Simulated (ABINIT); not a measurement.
**Quasiparticle gap of Diamond (Fd-3m, 2 atoms a cell) in ABINIT**

How does a plane-wave GW calculation on Diamond (Fd-3m, 2 atoms a cell) run from the first input to the gap?

Method: PBE and many-body steps on it, plane waves, in ABINIT 10.8.3.

**Experimental background.**

- Gap 5.47 eV: experimental band gap used as input; bulk crystal (quoted in “Enhanced Electron Emission Performance and Air‐Surface Stability in ScO‐Terminated Diamond for Thermionic Energy Converters”, 2024, pmc:11600692).

- Gap 5.5 eV: band gap, experimental literature value; bulk crystal (quoted in “Fermi level pinning by defects can explain the large reported carbon 1s binding energy variations in diamond”, 2019, arxiv:1902.02958).

### 1. The starting structure

Symmetry: Fd-3m, No. 227, cubic system. Conventional cell: a = 3.567 Å, b = 3.567 Å, c = 3.567 Å, α = 90.00°, β = 90.00°, γ = 90.00°. C has 4 C at 1.54 Å nearest.

The cell and positions come from the Crystallography Open Database and are kept as given unless a step says otherwise.

### 2. Ground state

This step: ABINIT 10.8.3; DFT, PBE, plane waves, norm-conserving pseudopotentials.

The ground-state density comes first.

Input file run.abi:

```
acell 3*1.0 Angstrom
rprim 
  -0.000000000000 1.783370000000 1.783370000000
  1.783370000000 -0.000000000000 1.783370000000
  1.783370000000 1.783370000000 0.000000000000
ntypat 1
znucl 6
natom 2
typat 1 1
xred 
  0.000000000000 0.000000000000 -0.000000000000
  0.250000000000 0.250000000000 0.250000000000
pp_dirpath "pseudos"
pseudos "C.upf"
ecut 37
ngkpt 10 10 10
nshiftk 1
shiftk 0 0 0
kptopt 1
chksymbreak 0
nband 9
occopt 1
tolvrs 1e-10
nstep 60
prtwf 0
indata_prefix "in"
outdata_prefix "out"
tmpdata_prefix "tmp"
```

Command:

```console
$ OMP_NUM_THREADS=1 mpirun -n 8 abinit run.abi > log
```

Numbers of over 12 decimals in the logs are rounded to 6 here.

The log of the run:

```text
.Version 10.8.3 of ABINIT. v10.8.2 released Aug 2026.

 Symmetries : space group Fd -3 m (#227); Bravais cF (face-center cubic)
================================================================================
 Values of the parameters that define the memory need of the present run
     intxc =       0    ionmov =       0      iscf =       7    lmnmax =       4
     lnmax =       4     mgfft =      30  mpssoang =       2    mqgrid =    3001
     natom =       2  nloc_mem =       1    nspden =       1   nspinor =       1
    nsppol =       1      nsym =      48    n1xccc =    2501    ntypat =       1
    occopt =       1   xclevel =       2
-    mband =           9        mffmem =           1         mkmem =           6
       mpw =         845          nfft =       27000          nkpt =          47
================================================================================
  Rough estimation (10% accuracy) of disk space for files :
================================================================================

--------------------------------------------------------------------------------
------------- Echo of variables that govern the present computation ------------
--------------------------------------------------------------------------------
 -outvars: echo values of preprocessed input variables --------
            acell      1.8897261259E+00  1.8897261259E+00  1.8897261259E+00 Bohr

      chksymbreak           0
             ecut      3.70000000E+01 Hartree
-          fftalg         312

              ixc     -101130
              kpt      0.00000000E+00  0.00000000E+00  0.00000000E+00
                       1.00000000E-01  0.00000000E+00  0.00000000E+00
                       2.00000000E-01  0.00000000E+00  0.00000000E+00
                       3.00000000E-01  0.00000000E+00  0.00000000E+00
                       4.00000000E-01  0.00000000E+00  0.00000000E+00
                       5.00000000E-01  0.00000000E+00  0.00000000E+00
                       1.00000000E-01  1.00000000E-01  0.00000000E+00
                       2.00000000E-01  1.00000000E-01  0.00000000E+00
                       3.00000000E-01  1.00000000E-01  0.00000000E+00
   [... 36 further rows ...]
                      -3.00000000E-01  4.00000000E-01  2.00000000E-01
                      -3.00000000E-01  5.00000000E-01  2.00000000E-01
         kptrlatt       10    0    0      0   10    0      0    0   10
          kptrlen      4.76601409E+01
P           mkmem           6
            natom           2
            nband           9
            ngfft          30      30      30
             nkpt          47
            nstep          60
             nsym          48
           ntypat           1
              occ      2.000000  2.000000  2.000000  2.000000  0.000000  0.000000
[...]
prtwf           0
            rprim     -0.0000000000E+00  1.7833700000E+00  1.7833700000E+00
[...]
spgroup         227

           tolvrs      1.00000000E-10

             xred      0.0000000000E+00  0.0000000000E+00  0.0000000000E+00
[...]
znucl        6.00000

================================================================================

 chkinp: Checking input parameters for consistency.

================================================================================
== DATASET  1 ==================================================================
-   mpi_nproc: 8, omp_nthreads: 1 (-1 if OMP is not activated)

--- !DatasetInfo
iteration_state: {dtset: 1, }
dimensions: {natom: 2, nkpt: 47, mband: 9, nsppol: 1, nspinor: 1, nspden: 1, mpw: 845, }
cutoff_energies: {ecut:  37.0, pawecutdg:  -1.0, }
electrons: {nelect:   8.00000000E+00, charge:   0.00000000E+00, occopt:   1.00000000E+00, tsmear:   1.00000000E-02, }

 Real(R)+Recip(G) space primitive vectors, cartesian coordinates (Bohr,Bohr^-1):
 R(1)=  0.0000000  3.3700809  3.3700809  G(1)= -0.1483644  0.1483644  0.1483644
 R(2)=  3.3700809  0.0000000  3.3700809  G(2)=  0.1483644 -0.1483644  0.1483644
 R(3)=  3.3700809  3.3700809  0.0000000  G(3)=  0.1483644  0.1483644 -0.1483644
 Unit cell volume ucvol=  7.6551017E+01 bohr^3
 Angles (23,13,12)=  6.00000000E+01  6.00000000E+01  6.00000000E+01 degrees

 getcut: wavevector=  0.0000  0.0000  0.0000  ngfft=  30  30  30
         ecut(hartree)=     37.000   => boxcut(ratio)=   2.30135

 getcut : COMMENT -
  Note that boxcut > 2.2 ; recall that boxcut=Gcut(box)/Gcut(sphere) = 2
  is sufficient for exact treatment of convolution.
  Such a large boxcut is a waste : you could raise ecut
  e.g. ecut=   48.989798 Hartrees makes boxcut=2

--- Pseudopotential description ------------------------------------------------
- C Generated using ONCVPSP code by D. R. Hamann
-  6.00000   4.00000  171031                  znucl, zion, pspdat
12 -101130 1 -1 1248                          pspcod,pspxc,lmax,lloc,mmax
     nproj     2     2
  pspatm : epsatm=    4.31346680
         --- l  ekb(1:nproj) -->
[...]
1   -4.199961   -0.877517
 pspatm: atomic psp has been read  and splines computed

   6.90154688E+01                                ecore*ucvol(ha*bohr**3)
--------------------------------------------------------------------------------

_setup2: Arith. and geom. avg. npw (full set) are     822.485     822.457

================================================================================

--- !BeginCycle
iteration_state: {dtset: 1, }
solver: {iscf: 7, nstep: 60, nline: 4, wfoptalg: 0, }
tolerances: {tolvrs: 1.00E-10, }

     iter   Etot(hartree)      deltaE(h)  residm     vres2
 ETOT  1  -12.022012644239    -1.202E+01 1.536E-01 4.594E+01
 ETOT  2  -12.037397158723    -1.538E-02 8.428E-03 1.506E-01
 ETOT  3  -12.037407731185    -1.057E-05 4.063E-03 4.423E-03
 ETOT  4  -12.037408007989    -2.768E-07 3.688E-03 5.608E-05
 ETOT  5  -12.037408010338    -2.349E-09 8.736E-04 9.324E-08
 ETOT  6  -12.037408010340    -2.011E-12 3.766E-04 3.376E-10
 ETOT  7  -12.037408010340     9.415E-14 1.630E-04 1.540E-12

 At SCF step    7       vres2   =  1.54E-12 < tolvrs=  1.00E-10 =>converged.

 Cartesian components of stress tensor (hartree/bohr^3)
  sigma(1 1)= -3.95379016E-05  sigma(3 2)=  0.00000000E+00
  sigma(2 2)= -3.95379016E-05  sigma(3 1)=  0.00000000E+00
  sigma(3 3)= -3.95379016E-05  sigma(2 1)=  0.00000000E+00

--- !ResultsGS
iteration_state: {dtset: 1, }
comment   : Summary of ground state results
lattice_vectors:
- [ -0.0000000,   3.3700809,   3.3700809, ]
- [  3.3700809,  -0.0000000,   3.3700809, ]
- [  3.3700809,   3.3700809,   0.0000000, ]
lattice_lengths: [   4.76601,    4.76601,    4.76601, ]
lattice_angles: [ 60.000,  60.000,  60.000, ] # degrees, (23, 13, 12)
lattice_volume:   7.6551017E+01
convergence: {deltae:  9.415E-14, res2:  1.540E-12, residm:  1.630E-04, diffor: null, }
etotal    :  -1.20374080E+01
entropy   :   0.00000000E+00
fermie    :   3.78251972E-01
cartesian_stress_tensor: # hartree/bohr^3
- [ -3.95379016E-05,   0.00000000E+00,   0.00000000E+00, ]
- [  0.00000000E+00,  -3.95379016E-05,   0.00000000E+00, ]
- [  0.00000000E+00,   0.00000000E+00,  -3.95379016E-05, ]
pressure_GPa:   1.1632E+00
xred      :
- [  0.0000E+00,   0.0000E+00,   0.0000E+00,  C]
- [  2.5000E-01,   2.5000E-01,   2.5000E-01,  C]
cartesian_forces: # hartree/bohr
- [  1.56051824E-31,  -6.24207298E-31,   1.24841460E-30, ]
- [ -1.56051824E-31,   6.24207298E-31,  -1.24841460E-30, ]
force_length_stats: {min:   1.40446642E-30, max:   1.40446642E-30, mean:   1.40446642E-30, }

 Integrated electronic density in atomic spheres:
 ------------------------------------------------
 Atom  Sphere_radius  Integrated_density
    1        2.00000          4.70847033
    2        2.00000          4.67055731
================================================================================

 ----iterations are completed or convergence reached----

 Mean square residual over all n,k,spin=   13.101E-07; max=  16.296E-05
 reduced coordinates (array xred) for    2 atoms
       0.000000000000      0.000000000000      0.000000000000
       0.250000000000      0.250000000000      0.250000000000
 rms dE/dt=  3.6939E-30; max dE/dt=  5.2591E-30; dE/dt below (all hartree)
    1      -0.000000000000     -0.000000000000      0.000000000000
    2       0.000000000000      0.000000000000      0.000000000000

 cartesian coordinates (angstrom) at end:
    1      0.000000     0.000000     0.000000
    2      0.891685     0.891685     0.891685

 cartesian forces (hartree/bohr) at end:
    1      0.000000    -0.000000     0.000000
    2     -0.000000     0.000000    -0.000000
 frms,max,avg= 8.1086907E-31 1.2484146E-30   0.000E+00  0.000E+00  0.000E+00 h/b

 cartesian forces (eV/Angstrom) at end:
    1      0.000000    -0.000000     0.000000
    2     -0.000000     0.000000    -0.000000
 frms,max,avg= 4.1696564E-29 6.4196060E-29   0.000E+00  0.000E+00  0.000E+00 e/A
 length scales=  1.889726125908  1.889726125908  1.889726125908 bohr
              =  1.000000000000  1.000000000000  1.000000000000 angstroms
 prteigrs : about to open file out_EIG
 Fermi (or HOMO) energy (hartree) =   0.37825   Average Vxc (hartree)=  -0.49368
 Eigenvalues (hartree) for nkpt=  47  k points:
 kpt#   1, nband=  9, wtk=  0.00100, kpt=  0.0000  0.0000  0.0000 (reduced coord)
  -0.41145    0.37825    0.37825    0.37825    0.58499    0.58499    0.58499    0.86809
   1.08739
 prteigrs : prtvol=0 or 1, do not print more k-points.

--- !EnergyTerms
iteration_state     : {dtset: 1, }
comment             : Components of total free energy in Hartree
kinetic             :  8.47301406351088E+00
hartree             :  9.65946945363361E-01
xc                  : -4.34005573698495E+00
Ewald energy        : -1.27873442426994E+01
psp_core            :  9.01561743076947E-01
local_psp           : -4.68416309048939E+00
non_local_psp       : -5.66367692117671E-01
total_energy        : -1.20374080103402E+01
total_energy_eV     : -3.27554558769834E+02
band_energy         :  3.84676948223961E-01

 Cartesian components of stress tensor (hartree/bohr^3)
  sigma(1 1)= -3.95379016E-05  sigma(3 2)=  0.00000000E+00
  sigma(2 2)= -3.95379016E-05  sigma(3 1)=  0.00000000E+00
  sigma(3 3)= -3.95379016E-05  sigma(2 1)=  0.00000000E+00

-Cartesian components of stress tensor (GPa)         [Pressure=  1.1632E+00 GPa]
- sigma(1 1)= -1.16324523E+00  sigma(3 2)=  0.00000000E+00
- sigma(2 2)= -1.16324523E+00  sigma(3 1)=  0.00000000E+00
- sigma(3 3)= -1.16324523E+00  sigma(2 1)=  0.00000000E+00

== END DATASET(S) ==============================================================
================================================================================

 -outvars: echo values of variables after computation  --------
           etotal     -1.2037408010E+01
            nband           9
             nkpt          47
          spgroup         227
 [... the other variables as echoed above ...]

 Calculation completed.
```

Run time: 2.3 s. Hardware: 8 MPI ranks of Arm Neoverse V2, shared host; peak memory 0.07 GiB; 17 s of CPU time.

Numbers from this step:

- total energy: -327.5546 eV
- gap: 4.229 eV
- k of the valence top: 0, 0, 0
- k of the conduction bottom: 0.4, 0.4, 0
- least direct gap: 5.626 eV
- pressure: 1.163 GPa

The gap is indirect, with the least direct gap 1.40 eV higher.

The cutoff was set for levels, not for stress, so the pressure can be off by some GPa.

[end of part 1 of 3]

[Paths, hosts, dates, memory and timing lines, banners, echoed tables and standing remarks are left out of the program output.]

[Logs are printed without paths, hosts, clocks, repeated set-up lines and the standing remarks that a program may print on its own settings, such as how far it seeks lower states.]

[Runs of the session that timed out or met a known fault of the program may be left out.]

[Hosts, paths, dates, database ids (printed as entryN), source tags and the programs' standing remarks are cut or masked in the printed files.]

[G0W0 gaps are taken among the corrected bands and points alone; a level outside them can change the order at an edge.]

[Where the unnamed code stands beside ABINIT at settings called matched, ABINIT's density can come from a denser mesh and the files from another edition; pairs whose starting gaps differed by over 0.03 eV were left out, so agreement reads better than it is.]
